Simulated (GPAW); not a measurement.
## Si3NiP4 (I-42m): G0W0 with GPAW, start to end

How does a plane-wave GW calculation on Si3NiP4 (I-42m) run from the first input to the gap?

Main program and level: GPAW 26.7.0; LDA and many-body steps on it, plane waves.

This is a report of a sequence of runs, with most program output left out.

### Step 1. The structure

The structure is tetragonal, space group I-42m (No. 121). The conventional cell has a = 5.160 Å, b = 5.160 Å, c = 10.350 Å, α = 90.00°, β = 90.00°, γ = 90.00°. Si has 4 P at 2.24 Å nearest. Si has 4 P at 2.28 Å nearest. Nearest to Ni lie 4 P at 2.16 Å. Nearest to P lie 1 Ni at 2.16 Å and 3 Si at 2.24 to 2.28 Å. Farther neighbours are not listed.

Coordinates:

```
Si Ni P
1.0
    -2.57990    2.57990    5.17500
     2.57990   -2.57990    5.17500
     2.57990    2.57990   -5.17500
Si Ni P
3 1 4
Direct
  0.50000 0.50000 0.00000
  0.25000 0.75000 0.50000
  0.75000 0.25000 0.50000
  0.00000 0.00000 0.00000
  0.63860 0.12420 0.00000
  0.87580 0.87580 0.51440
  0.12420 0.63860 0.00000
  0.36140 0.36140 0.48560
```

The cell and positions come from the Crystallography Open Database and are kept as given unless a step says otherwise.

### Step 2. Ground state

This step: GPAW 26.7.0; DFT, LDA, plane waves, PAW.

The ground-state density comes first.

Contents of run.py:

```python
import json
import numpy as np
from gpaw.mpi import world
from ase import Atoms
from gpaw import GPAW, PW, FermiDirac

atoms = Atoms(['Si', 'Si', 'Si', 'Ni', 'P', 'P', 'P', 'P'],
    cell=[[-2.5799000000, 2.5799000000, 5.1750000000],
      [2.5799000000, -2.5799000000, 5.1750000000],
      [2.5799000000, 2.5799000000, -5.1750000000]],
    scaled_positions=[[0.5000000000, 0.5000000000, 0.0000000000],
      [0.2500000000, 0.7500000000, 0.5000000000],
      [0.7500000000, 0.2500000000, 0.5000000000],
      [0.0000000000, 0.0000000000, 0.0000000000],
      [0.6386000000, 0.1242000000, 0.0000000000],
      [0.8758000000, 0.8758000000, 0.5144000000],
      [0.1242000000, 0.6386000000, 0.0000000000],
      [0.3614000000, 0.3614000000, 0.4856000000]],
    pbc=(True, True, True))
calc = GPAW(mode=PW(600),
    xc='LDA',
    kpts={'size': (6, 6, 6), 'gamma': True},
    occupations=FermiDirac(0.001),
    nbands=-10,
    convergence={'density': 1e-6, 'bands': -3},
    maxiter=100,
    txt='gs.txt')
atoms.calc = calc
res = {'energy': atoms.get_potential_energy()}
kpts = calc.get_ibz_k_points()
res['kpts'] = kpts
res['eigenvalues'] = [calc.get_eigenvalues(kpt=k) for k in range(len(kpts))]
res['n_electrons'] = calc.get_number_of_electrons()
calc.write('gs.gpw')

if world.rank == 0:
    with open('result.json', 'w') as f:
        json.dump(res, f, default=lambda x: x.tolist())
```

Launch:

```bash
mpirun -n 4 gpaw python run.py
```

The job ended after 39 s (4 MPI ranks of Arm Neoverse V2, shared host; peak memory 1 GiB).

This step gave:

| Item | Value |
| --- | --- |
| total energy | -52.6514 eV |
| gap | 0.2889 eV |
| k of the valence top | 0, 0, 0 |
| k of the conduction bottom | 0.5, 0.5, 0.5 |
| least direct gap | 0.5112 eV |

The gap is indirect, with the least direct gap 0.22 eV higher.

### Step 3. Bands along the symmetry lines

The cheap functional maps the bands first; the places of the edges decide which points the dearer methods must see.

Contents of run.py:

```python
import json
import numpy as np
from gpaw.mpi import world
from gpaw import GPAW

path = [[0.000000, 0.000000, 0.000000],
    [0.000000, 0.000000, 0.062500],
    [0.000000, 0.000000, 0.125000],
    [0.000000, 0.000000, 0.187500],
    [0.000000, 0.000000, 0.250000],
    [0.000000, 0.000000, 0.312500],
    [0.000000, 0.000000, 0.375000],
    [0.000000, 0.000000, 0.437500],
    [0.000000, 0.000000, 0.500000],
    [0.031250, 0.031250, 0.468750],
    [0.062500, 0.062500, 0.437500],
    [0.093750, 0.093750, 0.406250],
    [0.125000, 0.125000, 0.375000],
    [0.156250, 0.156250, 0.343750],
    [0.187500, 0.187500, 0.312500],
    [0.218750, 0.218750, 0.281250],
    [0.250000, 0.250000, 0.250000],
    [0.218750, 0.281250, 0.218750],
    [0.187500, 0.312500, 0.187500],
    [0.156250, 0.343750, 0.156250],
    [0.125000, 0.375000, 0.125000],
    [0.093750, 0.406250, 0.093750],
    [0.062500, 0.437500, 0.062500],
    [0.031250, 0.468750, 0.031250],
    [0.000000, 0.500000, 0.000000],
    [0.000000, 0.437500, 0.000000],
    [0.000000, 0.375000, 0.000000],
    [0.000000, 0.312500, 0.000000],
    [0.000000, 0.250000, 0.000000],
    [0.000000, 0.187500, 0.000000],
    [0.000000, 0.125000, 0.000000],
    [0.000000, 0.062500, 0.000000],
    [0.000000, 0.000000, 0.000000],
    [0.062500, 0.062500, -0.062500],
    [0.125000, 0.125000, -0.125000],
    [0.187500, 0.187500, -0.187500],
    [0.250000, 0.250000, -0.250000],
    [0.312500, 0.312500, -0.312500],
    [0.375000, 0.375000, -0.375000],
    [0.437500, 0.437500, -0.437500],
    [0.500000, 0.500000, -0.500000],
    [0.476517, 0.523483, -0.476517],
    [0.453033, 0.546967, -0.453033],
    [0.429550, 0.570450, -0.429550],
    [0.406067, 0.593933, -0.406067],
    [0.382583, 0.617417, -0.382583],
    [0.359100, 0.640900, -0.359100],
    [0.335617, 0.664383, -0.335617],
    [0.312133, 0.687867, -0.312133],
    [-0.312133, 0.312133, 0.312133],
    [-0.273117, 0.273117, 0.273117],
    [-0.234100, 0.234100, 0.234100],
    [-0.195083, 0.195083, 0.195083],
    [-0.156067, 0.156067, 0.156067],
    [-0.117050, 0.117050, 0.117050],
    [-0.078033, 0.078033, 0.078033],
    [-0.039017, 0.039017, 0.039017],
    [0.000000, 0.000000, 0.000000],
    [-0.000000, 0.000000, 0.500000],
    [-0.015533, 0.015533, 0.500000],
    [-0.031067, 0.031067, 0.500000],
    [-0.046600, 0.046600, 0.500000],
    [-0.062133, 0.062133, 0.500000],
    [-0.077667, 0.077667, 0.500000],
    [-0.093200, 0.093200, 0.500000],
    [-0.108733, 0.108733, 0.500000],
    [-0.124267, 0.124267, 0.500000],
    [0.500000, 0.500000, -0.124267],
    [0.500000, 0.500000, -0.171233],
    [0.500000, 0.500000, -0.218200],
    [0.500000, 0.500000, -0.265167],
    [0.500000, 0.500000, -0.312133],
    [0.500000, 0.500000, -0.359100],
    [0.500000, 0.500000, -0.406067],
    [0.500000, 0.500000, -0.453033],
    [0.500000, 0.500000, -0.500000]]
calc = GPAW('gs.gpw').fixed_density(kpts=path,
    symmetry='off',
    nbands=34,
    convergence={'bands': 30},
    txt='bands.txt')
res = {}
kpts = calc.get_ibz_k_points()
res['kpts'] = kpts
res['eigenvalues'] = [calc.get_eigenvalues(kpt=k) for k in range(len(kpts))]
res['n_electrons'] = calc.get_number_of_electrons()

if world.rank == 0:
    with open('result.json', 'w') as f:
        json.dump(res, f, default=lambda x: x.tolist())
```

Launch:

```bash
mpirun -n 4 gpaw python run.py
```

Run time: 81 s. Hardware: 4 MPI ranks; peak memory 1.3 GiB; 5.4 min of CPU time.

Numbers from this step:

```
gap                        : 0.2889 eV
k of the valence top       : 0, 0, 0
k of the conduction bottom : 0.5, 0.5, -0.5
least direct gap           : 0.5112 eV
```

The gap is 0.289 eV, as in the run before at this level.

The electronic bands at the labelled points (eV, zero at the top of the highest filled band):

```tsv
point	band 21	band 22	band 23	band 24	band 25	band 26	band 27	band 28
Γ	-1.68	-0.43	0.00	0.00	0.51	0.69	2.14	2.14
halfway	-1.63	-1.38	-1.06	-0.11	0.78	2.01	2.23	2.52
X	-1.57	-0.75	-0.40	-0.31	0.69	1.34	1.56	2.55
halfway	-1.57	-1.06	-0.44	-0.35	0.94	1.35	1.97	2.57
P	-1.56	-1.40	-0.42	-0.42	1.27	1.27	2.47	2.78
halfway	-1.69	-1.08	-0.85	-0.81	1.63	1.73	2.21	2.41
N	-1.67	-1.50	-1.29	-0.72	1.72	1.94	2.06	3.02
halfway	-1.81	-0.98	-0.92	-0.34	1.27	1.51	1.87	1.90
Γ	-1.68	-0.43	0.00	0.00	0.51	0.69	2.14	2.14
halfway	-1.97	-1.06	-0.74	-0.74	0.31	1.05	1.43	1.56
M	-2.27	-1.04	-1.04	-0.94	0.29	0.40	0.40	0.61
halfway	-2.01	-1.29	-1.06	-0.98	0.35	1.00	1.00	1.05
S	-1.76	-1.50	-0.84	-0.78	0.50	1.89	2.02	2.23
jump to S0	-1.76	-1.50	-0.84	-0.78	0.50	1.89	2.02	2.23
halfway	-1.79	-0.95	-0.88	-0.76	1.34	1.78	2.15	2.26
Γ	-1.68	-0.43	0.00	0.00	0.51	0.69	2.14	2.14
jump to X	-1.57	-0.75	-0.40	-0.31	0.69	1.34	1.56	2.55
halfway	-1.63	-0.91	-0.43	-0.35	0.74	1.63	1.65	2.52
R	-1.73	-1.16	-0.65	-0.47	0.95	1.84	2.29	2.42
jump to G	-1.73	-1.16	-0.65	-0.47	0.95	1.84	2.29	2.42
halfway	-1.86	-1.45	-1.13	-0.90	0.92	0.98	1.28	1.50
M	-2.27	-1.04	-1.04	-0.94	0.29	0.40	0.40	0.61
```

### Step 4. Empty states on the mesh, 4×4×4 mesh, 233 bands

The sums over transitions need many empty states on a uniform mesh; this step solves for them.

Contents of run.py:

```python
import json
import numpy as np
from gpaw.mpi import world
from gpaw import GPAW

calc = GPAW('gs.gpw').fixed_density(kpts={'size': (4, 4, 4), 'gamma': True},
    nbands=271,
    convergence={'bands': 233},
    txt='nscf.txt')
calc.write('full.gpw', mode='all')
res = {}
kpts = calc.get_ibz_k_points()
res['kpts'] = kpts
res['eigenvalues'] = [calc.get_eigenvalues(kpt=k) for k in range(len(kpts))]
res['n_electrons'] = calc.get_number_of_electrons()

if world.rank == 0:
    with open('result.json', 'w') as f:
        json.dump(res, f, default=lambda x: x.tolist())
```

Launch:

```bash
mpirun -n 4 gpaw python run.py
```

Elapsed: 3.4 min, on 4 MPI ranks; peak memory 1.5 GiB; 14 min of CPU time.

Numbers from this step:

```
gap                                                           : 0.2889 eV
k of the valence top                                          : 0, 0, 0
k of the conduction bottom                                    : 0.5, 0.5, 0.5
least direct gap                                              : 0.5112 eV
k points computed                                             : 13
lowest point of the top converged band, above the valence top : 65.4338 eV
```

On this mesh the gap is 0.289 eV.

### Step 5. Screening and self-energy, 4×4×4 mesh, 223 bands, screening to 80 eV

G0W0 replaces the xc potential by the self-energy, built once from these orbitals. Only a window of levels is corrected, while the sums run over the empty bands that the input names.

This step: G0W0 on LDA, plane waves, PAW.

Contents of run.py:

```python
import json
import numpy as np
from gpaw.mpi import world
from gpaw.response.g0w0 import G0W0

gw = G0W0('full.gpw',
    filename='gw',
    kpts=[0, 12],
    bands=(22, 26),
    ecut=80,
    nbands=223,
    integrate_gamma='WS',
    ppa=True)
gw.calculate()
res = {mode: {k: v for k, v in r.items() if k != 'sigma_eskwn'}
       for mode, r in gw.all_results.items()}

if world.rank == 0:
    with open('result.json', 'w') as f:
        json.dump(res, f, default=lambda x: x.tolist())
```

Launch:

```bash
mpirun -n 4 gpaw python run.py
```

The job ended after 6.4 min (4 MPI ranks; peak memory 2.9 GiB; 26 min of CPU time).

Numbers from this step:

```
G0W0 gap on the points computed              : 0.3869 eV
least direct G0W0 gap on the computed points : 0.7685 eV
Z at the valence top                         : 0.7486
Z at the conduction bottom                   : 0.7812
starting gap on the mesh                     : 0.2889 eV
k of the valence top                         : 0, 0, 0
k of the conduction bottom                   : 0.5, 0.5, 0.5
```

The gap on the mesh goes from 0.29 eV to 0.39 eV, a correction of +0.10 eV.

Limits: finite bands, cutoff and mesh; no spin polarisation; d states lean on the start. v1 is the top filled band, c1 the lowest empty one. The levels before and after the correction (eV, zero at the valence-band top of each column):

```tsv
	conduction bottom	valence top
Kohn-Sham	0.29	0.00
G0W0	0.39	0.00
```

```tsv
	level	energy (eV)
Kohn-Sham	Γ v2-v1	0.000
Kohn-Sham	Γ c1	0.511
Kohn-Sham	Γ c2	0.687
Kohn-Sham	(0.5 0.5 0.5) v2	-1.041
Kohn-Sham	(0.5 0.5 0.5) v1	-0.943
Kohn-Sham	(0.5 0.5 0.5) c1	0.289
Kohn-Sham	(0.5 0.5 0.5) c2	0.398
G0W0	Γ v2-v1	0.000
G0W0	Γ c1	0.768
G0W0	Γ c2	0.919
G0W0	(0.5 0.5 0.5) v2	-1.168
G0W0	(0.5 0.5 0.5) v1	-0.747
G0W0	(0.5 0.5 0.5) c1	0.387
G0W0	(0.5 0.5 0.5) c2	0.635
```

### Step 6. Where the time went

Times are wall times on 4 MPI ranks of Arm Neoverse V2, shared host, good to a factor of about two.

```tsv
step	time	share	memory (GiB)
ground state	39 s	6 %	1.0
bands along the symmetry lines	81 s	11 %	1.3
empty states on the mesh	3.4 min	29 %	1.5
screening and self-energy	6.4 min	54 %	2.9
```

### Step 7. Outcome

- LDA gap: 0.29 eV, indirect
- G0W0 gap on the mesh: 0.39 eV
- GW settings: 4×4×4 mesh, 223 bands, screening to 80 eV, Godby-Needs plasmon pole
- known limits: not at the basis limit; no spin polarisation; d states lean on the start

**Reading.** G0W0 moves the gap on the mesh from 0.29 eV to 0.39 eV (+0.10 eV), with Z of 0.75 and 0.78 at the edges. Only 2 of the mesh's irreducible points were corrected, so a valley elsewhere could overtake. The dearest step here is «screening and self-energy». Bands and cutoff are finite, so the gap is not at the basis limit. The miss can reach some tenths of an eV and take either sign; the mesh is an error of its own. These stock PAW sets were not made for GW. In the G0W0 run levels were corrected at 2 k points alone, so a gap called «on the mesh» is the least over those, and an edge elsewhere would be missed. The runs have no spin polarisation. For a closed low-spin shell that is the natural state; where a d or f shell is open it is a constraint, and the gap is then not the crystal's own. With d states at the gap, one-shot GW leans hard on its start.

[Paths, hosts, dates, memory and timing lines, banners, echoed tables and standing remarks are left out of the program output.]

[Logs are printed without paths, hosts, clocks, repeated set-up lines and the standing remarks that a program may print on its own settings, such as how far it seeks lower states.]

[Runs of the session that timed out or met a known fault of the program may be left out.]

[Hosts, paths, dates, database ids (printed as entryN), source tags and the programs' standing remarks are cut or masked in the printed files.]
